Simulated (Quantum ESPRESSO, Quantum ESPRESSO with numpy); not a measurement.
# Carriers in SrO, part 5 of 5

Aim: where do the bands of SrO have their extrema, how heavy are electrons and holes, and what Seebeck coefficient follows?

Quantum ESPRESSO 7.5; DFT LDA, scalar-relativistic, plane waves, PseudoDojo norm-conserving pseudopotentials.

So far, gap on the ground-state mesh (eV): step 2 (a first look on a coarse mesh) 2.47; step 3 (relaxation) 2.65. The relaxed cell has a = 4.187, c = 5.046 Å (conventional setting).

**7. Curvature at the band edges**

Central differences along 13 directions give the curvature at each extremum. Two step lengths are used, which the caption names.

bands.in

```
 &control
  verbosity = 'high'
    calculation='bands',
    prefix='x',
    outdir='./tmp',
    pseudo_dir='./pseudo',
 /
 &system
  nbnd = 26
    ibrav=0,
    nat=4,
    ntyp=2,
    ecutwfc=84.0,
    occupations='fixed',
 /
 &electrons
  diago_full_acc = .true.
  diago_thr_init = 1.0d-9
    conv_thr=1.0d-12,
    mixing_beta=0.7,
    electron_maxstep=100,
 /
ATOMIC_SPECIES
 Sr     87.6200  Sr.upf
 O      15.9990  O.upf
CELL_PARAMETERS angstrom
     4.186757247    0.000000000    0.000000000
    -2.093378623    3.625838136    0.000000000
     0.000000000    0.000000000    5.046337504
ATOMIC_POSITIONS crystal
 Sr     0.333333333   0.666666667   0.937500000
 Sr     0.666666667   0.333333333   0.437500000
 O      0.333333333   0.666666667   0.437500000
 O      0.666666667   0.333333333   0.937500000
K_POINTS crystal
 212
   0.000000000  0.000000000  0.000000000 1
   0.005330745 -0.002665372  0.000000000 1
   0.000000000  0.004616560  0.000000000 1
   0.000000000  0.000000000  0.006425196 1
   0.003769406  0.001379698  0.000000000 1
   0.003769406 -0.005149104  0.000000000 1
   0.003769406 -0.001884703  0.004543300 1
   0.003769406 -0.001884703 -0.004543300 1
      [... 204 more points cut here ...]
```

Launch:

```
$ OMP_NUM_THREADS=1 mpirun -n 4 pw.x -nk 4 -in bands.in > bands.out
```

The program printed:

```text
[banner, memory and clock lines left out]
Program PWSCF v.7.5

     Atomic positions and unit cell read from directory:
     ./tmp/x.save/

     Message from routine setup:
     using ibrav=0 with symmetry is DISCOURAGED, use correct ibrav instead

     G-vector sticks info

     bravais-lattice index     =            0
     lattice parameter (alat)  =       7.9118  a.u.
     unit-cell volume          =     516.9626 (a.u.)^3
     number of atoms/cell      =            4
     number of atomic types    =            2
     number of electrons       =        32.00
     number of Kohn-Sham states=           26
     kinetic-energy cutoff     =      84.0000  Ry
     charge density cutoff     =     336.0000  Ry
     Exchange-correlation= SLA  PW   NOGX NOGC
                           (   1   4   0   0   0   0   0)

     celldm(1)=   7.911825  celldm(2)=   0.000000  celldm(3)=   0.000000
     celldm(4)=   0.000000  celldm(5)=   0.000000  celldm(6)=   0.000000

     crystal axes: (cart. coord. in units of alat)
               a(1) = (   1.000000   0.000000   0.000000 )
               a(2) = (  -0.500000   0.866025   0.000000 )
               a(3) = (   0.000000   0.000000   1.205309 )

     reciprocal axes: (cart. coord. in units 2 pi/alat)
               b(1) = (  1.000000  0.577350 -0.000000 )
               b(2) = (  0.000000  1.154701  0.000000 )
               b(3) = (  0.000000 -0.000000  0.829663 )

     PseudoPot. # 1 for Sr read from file:
     ./pseudo/Sr.upf
     Pseudo is Norm-conserving + core correction, Zval = 10.0
     Using radial grid of 1812 points,  6 beta functions with:
                l(1) =   0
                l(2) =   0
                l(3) =   1
                l(4) =   1
                l(5) =   2
                l(6) =   2

     PseudoPot. # 2 for O  read from file:
     ./pseudo/O.upf
     Pseudo is Norm-conserving + core correction, Zval =  6.0
     Using radial grid of  926 points,  5 beta functions with:
                l(1) =   0
                l(2) =   0
                l(3) =   1
                l(4) =   1
                l(5) =   2

     atomic species   valence    mass     pseudopotential
     Sr               10.00    87.62000     Sr( 1.00)
     O                 6.00    15.99900     O ( 1.00)

     12 Sym. Ops. (no inversion) found ( 6 have fractional translation)

   Cartesian axes

     site n.     atom                  positions (alat units)
         1        Sr     tau(   1) = (  -0.0000000   0.5773503   1.1299775  )
         2        Sr     tau(   2) = (   0.5000000   0.2886751   0.5273228  )
         3        O      tau(   3) = (  -0.0000000   0.5773503   0.5273228  )
         4        O      tau(   4) = (   0.5000000   0.2886751   1.1299775  )

   Crystallographic axes

     site n.     atom                  positions (cryst. coord.)
         1        Sr     tau(   1) = (  0.3333333  0.6666667  0.9375000  )
         2        Sr     tau(   2) = (  0.6666667  0.3333333  0.4375000  )
         3        O      tau(   3) = (  0.3333333  0.6666667  0.4375000  )
         4        O      tau(   4) = (  0.6666667  0.3333333  0.9375000  )

     number of k points=   212
                       cart. coord. in units 2pi/alat
        k(    1) = (   0.0000000   0.0000000   0.0000000), wk =   0.0094340
        k(    2) = (   0.0053307   0.0000000   0.0000000), wk =   0.0094340
        k(    3) = (   0.0000000   0.0053307   0.0000000), wk =   0.0094340
        k(    4) = (   0.0000000   0.0000000   0.0053307), wk =   0.0094340
        k(    5) = (   0.0037694   0.0037694   0.0000000), wk =   0.0094340
        k(    6) = (   0.0037694  -0.0037694   0.0000000), wk =   0.0094340
        [...]

                       cryst. coord.
        k(    1) = (   0.0000000   0.0000000   0.0000000), wk =   0.0094340
        k(    2) = (   0.0053307  -0.0026654   0.0000000), wk =   0.0094340
        k(    3) = (   0.0000000   0.0046166   0.0000000), wk =   0.0094340
        k(    4) = (   0.0000000   0.0000000   0.0064252), wk =   0.0094340
        k(    5) = (   0.0037694   0.0013797   0.0000000), wk =   0.0094340
        k(    6) = (   0.0037694  -0.0051491   0.0000000), wk =   0.0094340
        [...]

     Dense  grid:    53707 G-vectors     FFT dimensions: (  48,  48,  60)

     Dynamical RAM for                 wfc:       2.67 MB

     Dynamical RAM for     wfc (w. buffer):       2.67 MB

     Dynamical RAM for           str. fact:       1.64 MB

     Dynamical RAM for           local pot:       0.00 MB

     Dynamical RAM for          nlocal pot:       6.36 MB

     Dynamical RAM for                qrad:       2.94 MB

     Dynamical RAM for          rho,v,vnew:       5.62 MB

     Dynamical RAM for           G-vectors:       3.48 MB

     Dynamical RAM for          h,s,v(r/c):       0.12 MB

     Dynamical RAM for          <psi|beta>:       0.02 MB

     Dynamical RAM for                 psi:       5.33 MB

     Dynamical RAM for                hpsi:       5.33 MB

     Dynamical RAM for      wfcinit/wfcrot:       5.35 MB

     The potential is recalculated from file :
     ./tmp/x.save/charge-density

     Starting wfcs are   18 randomized atomic wfcs +    8 random wfcs

     Band Structure Calculation
     Davidson diagonalization with overlap

     Computing kpt #:     1  of    53 on this pool

     Computing kpt #:     2  of    53 on this pool

     Computing kpt #:     3  of    53 on this pool

     Computing kpt #:     4  of    53 on this pool

     Computing kpt #:     5  of    53 on this pool

     Computing kpt #:     6  of    53 on this pool

     Computing kpt #:     7  of    53 on this pool

     Computing kpt #:     8  of    53 on this pool

     Computing kpt #:     9  of    53 on this pool

     Computing kpt #:    10  of    53 on this pool

     Computing kpt #:    11  of    53 on this pool

     Computing kpt #:    12  of    53 on this pool

     Computing kpt #:    13  of    53 on this pool

     Computing kpt #:    14  of    53 on this pool

     Computing kpt #:    15  of    53 on this pool

     Computing kpt #:    16  of    53 on this pool

[...]
Computing kpt #:    46  of    53 on this pool

     Computing kpt #:    47  of    53 on this pool

     Computing kpt #:    48  of    53 on this pool

     Computing kpt #:    49  of    53 on this pool

     Computing kpt #:    50  of    53 on this pool

     Computing kpt #:    51  of    53 on this pool

     Computing kpt #:    52  of    53 on this pool

     Computing kpt #:    53  of    53 on this pool

     ethr =  1.00E-09,  avg # of iterations = 35.3

     End of band structure calculation

          k = 0.0000 0.0000 0.0000 (  6723 PWs)   bands (ev):

   -25.6753 -25.4517  -8.5013  -8.4701  -8.3912  -7.8775  -7.8775  -7.5040
    -7.5040  -7.2777   5.0811   5.0811   5.3268   5.3268   6.0503   6.2436
     8.8978  12.4355  12.4355  13.6482  14.5863  15.1482  15.1482  15.3157
    15.3564  15.3564

          k = 0.0053 0.0000 0.0000 (  6723 PWs)   bands (ev):

   -25.6753 -25.4517  -8.5022  -8.4706  -8.3912  -7.8775  -7.8767  -7.5040
    -7.5034  -7.2778   5.0810   5.0813   5.3268   5.3269   6.0502   6.2436
     8.8984  12.4351  12.4354  13.6487  14.5862  15.1476  15.1481  15.2783
    15.3570  15.3946

          k = 0.0000 0.0053 0.0000 (  6723 PWs)   bands (ev):

   -25.6753 -25.4517  -8.5022  -8.4706  -8.3912  -7.8775  -7.8767  -7.5040
    -7.5034  -7.2778   5.0810   5.0813   5.3268   5.3269   6.0502   6.2436
     8.8984  12.4351  12.4354  13.6487  14.5862  15.1476  15.1481  15.2783
    15.3570  15.3946

          k = 0.0000 0.0000 0.0053 (  6723 PWs)   bands (ev):

   -25.6753 -25.4517  -8.5063  -8.4706  -8.3861  -7.8775  -7.8775  -7.5040
    -7.5040  -7.2772   5.0811   5.0811   5.3267   5.3267   6.0498   6.2429
     8.8983  12.4359  12.4359  13.6464  14.5872  15.1484  15.1484  15.3174
    15.3561  15.3561

     [... levels at further points cut ...]
          k = 0.3641 0.5466-0.0308 (  6718 PWs)   bands (ev):

   -25.5442 -25.5272  -9.7299  -9.7108  -8.2231  -7.8548  -7.7709  -7.5794
    -6.2670  -6.2285   5.2332   5.2450   5.9192   5.9204   5.9295   6.1934
     9.8520   9.8754  13.5741  13.7385  14.0930  14.6079  14.9543  15.9123
    16.2921  17.3464

     XML data file, pseudopotentials, collected wavefunctions
```

It took 88 s on 4 MPI ranks of Arm Neoverse V2, shared host; peak memory 0.09 GiB; 5.9 min of CPU time.

This step gave:

```yaml
gap: 2.654 eV
least_direct_gap_at_the_extrema: 2.654 eV
```

Principal masses from central differences at 0.008 and 0.03 1/Å; none where several bands meet, where no mass tensor could be fitted or where the gap at the point is too small for a parabola; 0.04 and 0.08 1/Å away from Γ, extrapolated to zero step, since the plane-wave count jumps with k. Band extrema:

```tsv
band	point	k1	k2	k3	valleys in the zone	degeneracy	E - E_VBM (eV)	direct gap there (eV)	m1 (m_e)	m2 (m_e)	m3 (m_e)	DOS mass of one valley (m_e)	conductivity mass (m_e)	non-parabolicity (1/eV)
conduction	Γ	0	0	0	1	1	2.654	2.654	0.356	0.356	0.477	0.393	0.389	-
conduction	K	0.3333	0.3333	0	2	1	3.57	3.606	0.551	0.686	0.686	0.638	0.634	-
valence	Γ	0	0	0	1	1	0	2.654	0.315	3.92	3.92	1.69	0.815	-
valence	K	0.3333	0.3333	0	2	1	-0.0361	3.606	1.6	1.6	1.81	1.67	1.67	-
```

Cartesian directions of the cell. Directional masses, by row:

```tsv
band	point	branch from the edge	offset from the edge (eV)	m along 100 (m_e)	m along 010 (m_e)	m along 001 (m_e)	m along 110 (m_e)	m along 101 (m_e)	m along 011 (m_e)	m along 111 (m_e)
conduction	Γ	1	0	0.356	0.356	0.477	0.356	0.408	0.408	0.389
conduction	K	1	0	0.686	0.686	0.551	0.686	0.611	0.611	0.634
conduction	K	2	0.0295	0.583	0.583	1.56	0.583	0.849	0.849	0.737
valence	Γ	1	0	3.91	3.91	0.315	3.91	0.584	0.584	0.817
valence	K	1	0	1.6	1.6	1.81	1.6	1.7	1.7	1.67
```

Band alignment, in eV, zero at the valence-band maximum:

```tsv
	energy (eV)
conduction Γ	2.65
conduction K	3.57
conduction K	3.60
valence Γ	0.00
valence K	-0.04
```

The refined gap is 2.654 eV, within a few meV of the value on the ground-state mesh.

**8. Boltzmann transport at constant relaxation time**

Boltzmann transport with one relaxation time: doping only moves the chemical potential, and τ drops out of the Seebeck and Hall coefficients.

This step: DFT LDA, scalar-relativistic, plane waves, PseudoDojo norm-conserving pseudopotentials (Quantum ESPRESSO with numpy post-processing).

Numbers from this step:

```
hole density-of-states mass at 300 K     : 2.39 m_e, all valleys
electron density-of-states mass at 300 K : 0.401 m_e, all valleys; rough where light
gap used                                 : 2.654 eV
```

Rigid bands, constant relaxation time; rows that the mesh does not resolve are left out; y agrees with x. Transport, by row, the first 40 of 48 rows:

```tsv
T (K)	doping (cm^-3, + holes)	mu - E_VBM (eV)	S x (uV/K)	S z (uV/K)	sigma/tau x (1/(Ω m s))	sigma/tau z (1/(Ω m s))	kappa_e/tau x (W/(m K s))	kappa_e/tau z (W/(m K s))	S² sigma/tau x (W/(m K² s))	S² sigma/tau z (W/(m K² s))	R_H, B along z (cm³/C)	Lorenz number (1e-8 V²/K²)	conductivity mass (m_e)	minority/majority carriers	mean S with tau ~ 1/DOS (uV/K)
300	-1.00e21	3.422	-13.6	-13.6	5.92e19	3.76e19	4.33e14	2.74e14	1.10e10	6.95e9	-0.00625	2.43	0.541	3.00e-59	-4
300	-3.00e20	3.03	-29.3	-27.2	2.07e19	1.32e19	1.49e14	9.56e13	1.77e10	9.76e9	-0.0208	2.41	0.465	3.80e-52	-14.2
300	-1.00e20	2.841	-56.6	-53.5	7.36e18	5.11e18	5.11e13	3.50e13	2.36e10	1.46e10	-0.0625	2.31	0.427	1.70e-48	-33.9
300	-3.00e19	2.734	-113.4	-111.9	2.28e18	1.63e18	1.44e13	1.02e13	2.92e10	2.04e10	-0.208	2.1	0.41	3.70e-46	-81.9
300	-1.00e19	2.679	-188.3	-187.5	7.67e17	5.52e17	4.52e12	3.21e12	2.72e10	1.94e10	-0.624	1.96	0.405	9.00e-45	-149.3
300	-3.00e18	2.639	-284	-283.3	2.31e17	1.66e17	1.31e12	9.32e11	1.87e10	1.34e10	-2.08	1.88	0.403	1.40e-43	-240.2
300	-1.00e18	2.608	-376.2	-375.6	7.72e16	5.56e16	4.32e11	3.07e11	1.09e10	7.84e9	-6.24	1.86	0.403	1.40e-42	-330.7
300	-1.00e17	2.547	-573.5	-573	7.72e15	5.56e15	4.30e10	3.06e10	2.54e9	1.83e9	-62.4	1.85	0.402	1.50e-40	-527.1
300	1.00e17	0.1766	867.7	816.6	9.25e14	5.86e15	6.08e9	3.61e10	6.96e8	3.91e9	75.9	2.09	1.1	1.50e-40	729.3
300	1.00e18	0.117	669.3	618.3	9.25e15	5.85e16	6.07e10	3.61e11	4.15e9	2.24e10	7.59	2.09	1.1	1.50e-42	531.1
300	3.00e18	0.0884	574.8	524	2.78e16	1.75e17	1.82e11	1.08e12	9.18e9	4.81e10	2.53	2.09	1.1	1.70e-43	436.9
300	1.00e19	0.0568	471.7	421.5	9.29e16	5.81e17	6.06e11	3.59e12	2.07e10	1.03e11	0.759	2.09	1.1	1.50e-44	334.7
300	3.00e19	0.0271	378.8	330.2	2.81e17	1.72e18	1.81e12	1.07e13	4.03e10	1.87e11	0.253	2.09	1.11	1.60e-45	244.5
300	1.00e20	-0.0084	279.8	236.8	9.59e17	5.46e18	6.01e12	3.45e13	7.51e10	3.06e11	0.0757	2.1	1.15	1.20e-46	155.1
300	3.00e20	-0.0472	194.2	164	2.98e18	1.48e19	1.82e13	9.75e13	1.12e11	4.00e11	0.025	2.15	1.22	8.90e-48	93.3
300	1.00e21	-0.106	113.5	104.4	9.92e18	4.18e19	6.27e13	3.01e14	1.28e11	4.56e11	0.00726	2.3	1.37	2.70e-49	46.4
600	-1.00e21	3.415	-29.5	-29.5	5.89e19	3.73e19	8.83e14	5.59e14	5.12e10	3.25e10	-0.00627	2.5	0.545	8.80e-30	-2.2
600	-3.00e20	3.024	-57.5	-54.4	2.05e19	1.31e19	2.84e14	1.84e14	6.78e10	3.88e10	-0.0208	2.31	0.468	5.80e-26	-30.4
600	-1.00e20	2.829	-106.4	-101	7.26e18	4.96e18	9.32e13	6.22e13	8.21e10	5.06e10	-0.0625	2.13	0.434	7.40e-24	-69.9
600	-3.00e19	2.707	-186	-181.7	2.23e18	1.57e18	2.64e13	1.79e13	7.73e10	5.19e10	-0.208	1.95	0.42	2.60e-22	-143.2
600	-1.00e19	2.632	-272.4	-268.7	7.51e17	5.32e17	8.56e12	5.80e12	5.57e10	3.84e10	-0.625	1.88	0.416	3.40e-21	-226.5
600	-3.00e18	2.563	-373.1	-369.6	2.26e17	1.60e17	2.54e12	1.72e12	3.15e10	2.19e10	-2.08	1.85	0.414	4.30e-20	-325.8
600	-1.00e18	2.504	-466.9	-463.5	7.54e16	5.35e16	8.42e11	5.72e11	1.64e10	1.15e10	-6.25	1.84	0.414	4.00e-19	-419.1
600	-1.00e17	2.385	-664.9	-661.5	7.54e15	5.35e15	8.40e10	5.71e10	3.34e9	2.34e9	-62.5	1.84	0.414	4.00e-17	-616.9
600	1.00e17	0.4328	977.8	965.2	8.54e14	4.14e15	1.02e10	5.84e10	8.17e8	3.86e9	74.6	2.24	1.45	4.00e-17	857.3
600	1.00e18	0.3137	779.4	766.8	8.54e15	4.14e16	1.02e11	5.84e11	5.19e9	2.43e10	7.46	2.24	1.45	4.00e-19	658.9
600	3.00e18	0.2569	684.8	672.2	2.56e16	1.24e17	3.05e11	1.75e12	1.20e10	5.61e10	2.49	2.24	1.45	4.50e-20	564.4
600	1.00e19	0.1944	581.2	568.8	8.54e16	4.13e17	1.02e12	5.83e12	2.88e10	1.34e11	0.746	2.24	1.45	4.00e-21	461
600	3.00e19	0.1371	486.9	475.1	2.56e17	1.23e18	3.04e12	1.74e13	6.07e10	2.79e11	0.249	2.25	1.45	4.40e-22	367.5
600	1.00e20	0.0731	384.5	374.5	8.50e17	4.06e18	1.01e13	5.75e13	1.26e11	5.69e11	0.0745	2.25	1.47	3.90e-23	267.4
600	3.00e20	0.0117	293.6	288.2	2.52e18	1.18e19	3.03e13	1.68e14	2.17e11	9.78e11	0.0248	2.26	1.51	3.90e-24	182.1
600	1.00e21	-0.0644	202	207	7.99e18	3.60e19	9.88e13	5.17e14	3.26e11	1.54e12	0.00732	2.29	1.63	2.70e-25	101.5
900	-1.00e21	3.398	-49.1	-50.1	5.82e19	3.69e19	1.37e15	8.81e14	1.41e11	9.28e10	-0.00629	2.62	0.551	1.10e-19	-1
900	-3.00e20	3.012	-84.1	-80.9	2.03e19	1.30e19	4.05e14	2.64e14	1.43e11	8.48e10	-0.0209	2.23	0.474	5.50e-17	-47.4
900	-1.00e20	2.808	-146.3	-140.3	7.13e18	4.79e18	1.31e14	8.66e13	1.53e11	9.43e10	-0.0626	2.03	0.444	2.30e-15	-101.8
900	-3.00e19	2.665	-235.1	-229.2	2.19e18	1.50e18	3.79e13	2.51e13	1.21e11	7.91e10	-0.209	1.91	0.431	4.80e-14	-186.5
900	-1.00e19	2.565	-325	-319.3	7.34e17	5.08e17	1.24e13	8.25e12	7.76e10	5.18e10	-0.625	1.86	0.428	5.20e-13	-274.7
900	-3.00e18	2.467	-427	-421.4	2.21e17	1.53e17	3.71e12	2.46e12	4.03e10	2.72e10	-2.08	1.85	0.426	6.20e-12	-376.1
900	-1.00e18	2.38	-521.2	-515.6	7.36e16	5.12e16	1.23e12	8.19e11	2.00e10	1.36e10	-6.25	1.84	0.426	5.70e-11	-470
900	-1.00e17	2.201	-719.4	-713.9	7.37e15	5.12e15	1.23e11	8.19e10	3.81e9	2.61e9	-62.5	1.84	0.426	5.80e-9	-668.1
```

Mean of the diagonal. The Seebeck coefficient by p-type doping:

```tsv
p-type doping (cm^-3)	300 K (μV/K)	600 K (μV/K)	900 K (μV/K)
1.0e17	851	974	1057
1.0e18	652	775	859
3.0e18	558	681	764
1.0e19	455	577	661
3.0e19	363	483	566
1.0e20	266	381	463
3.0e20	184	292	371
1.0e21	110	204	275
```

The density of states has structure finer than the step of the table below, so its rows give means over 0.1 eV, whole bins alone (the curve runs from -1.5 to 4.14 eV). Peaks (eV: height): -1.36: 8.52, -0.98: 18.7, -0.32: 17.8.

Density of states against energy, zero at the valence-band maximum; means over each step:

```tsv
energy (eV)	density of states (states/eV/cell)
-1.4	5.97
-1.3	5.61
-1.2	4.75
-1.1	6.51
-1.0	14.5
-0.9	10.1
-0.8	6.89
-0.7	6.48
-0.6	6.81
-0.5	8.55
-0.4	13.5
-0.3	11.7
-0.2	2.93
-0.1	1.16
0.0	0.136
0.1	0
0.2	0
0.3	0
0.4	0
0.5	0
0.6	0
0.7	0
0.8	0
0.9	0
1.0	0
1.1	0
1.2	0
1.3	0
1.4	0
1.5	0
1.6	0
1.7	0
1.8	0
1.9	0
2.0	0
2.1	0
2.2	0
2.3	0
2.4	0
2.5	0
2.6	4.5e-4
2.7	0.0264
2.8	0.0534
2.9	0.0738
3.0	0.0940
3.1	0.112
3.2	0.133
3.3	0.149
3.4	0.168
3.5	0.193
3.6	0.359
3.7	0.699
3.8	0.938
3.9	1.15
4.0	1.40
```

Settings: bands on 18×18×12 points, 1662 star functions (5 a point), sums on 105×105×72; no shift of the gap.

The thermal density-of-states mass of electrons, 0.40 mₑ, agrees with 0.39 mₑ from the curvature and the valley count.

**9. Results**

| Property | Result |
| --- | --- |
| gap | 2.654 eV, direct |
| valence-band maximum | Γ |
| conduction-band minimum | Γ |
| electron masses (mₑ) | 0.356, 0.356, 0.477 |
| hole masses (mₑ) | 0.315, 3.92, 3.92 |
| Seebeck coefficient at 300 K, n-type 1e19 cm⁻³ (x, y, z) | -188, -188, -188 µV/K |
| Seebeck coefficient at 300 K, p-type 1e19 cm⁻³ (x, y, z) | 472, 472, 422 µV/K |

SrO has a direct gap of 2.65 eV at this level, from Γ to Γ, with conductivity masses of 0.39 mₑ (from the curvature) for electrons and 0.81 mₑ for holes. At 1e20 cm⁻³ and 300 K the power factor over τ is larger for holes, by a factor of 7.4; equal relaxation times are assumed, which favours heavy bands. Between 1e17 and 1e18 cm⁻³ the Seebeck coefficient of holes falls by 198 µV/K, the (k/e) ln 10 = 198 µV/K a decade of a non-degenerate gas. Semilocal functionals usually give gaps that are too small, and light masses that are too light along with them. Spin–orbit coupling is left out, which can shift and split bands of the heavier elements. The relaxation ended in space group P6_3/mmc.

[Launcher and loader lines and one remark on files are left out of these logs.]

[Logs are printed without paths, hosts, clocks, repeated set-up lines and the standing remarks that a program may print on its own settings, such as how far it seeks lower states.]

[Hosts, paths, dates, database ids (printed as entryN), source tags and the programs' standing remarks are cut or masked in the printed files.]
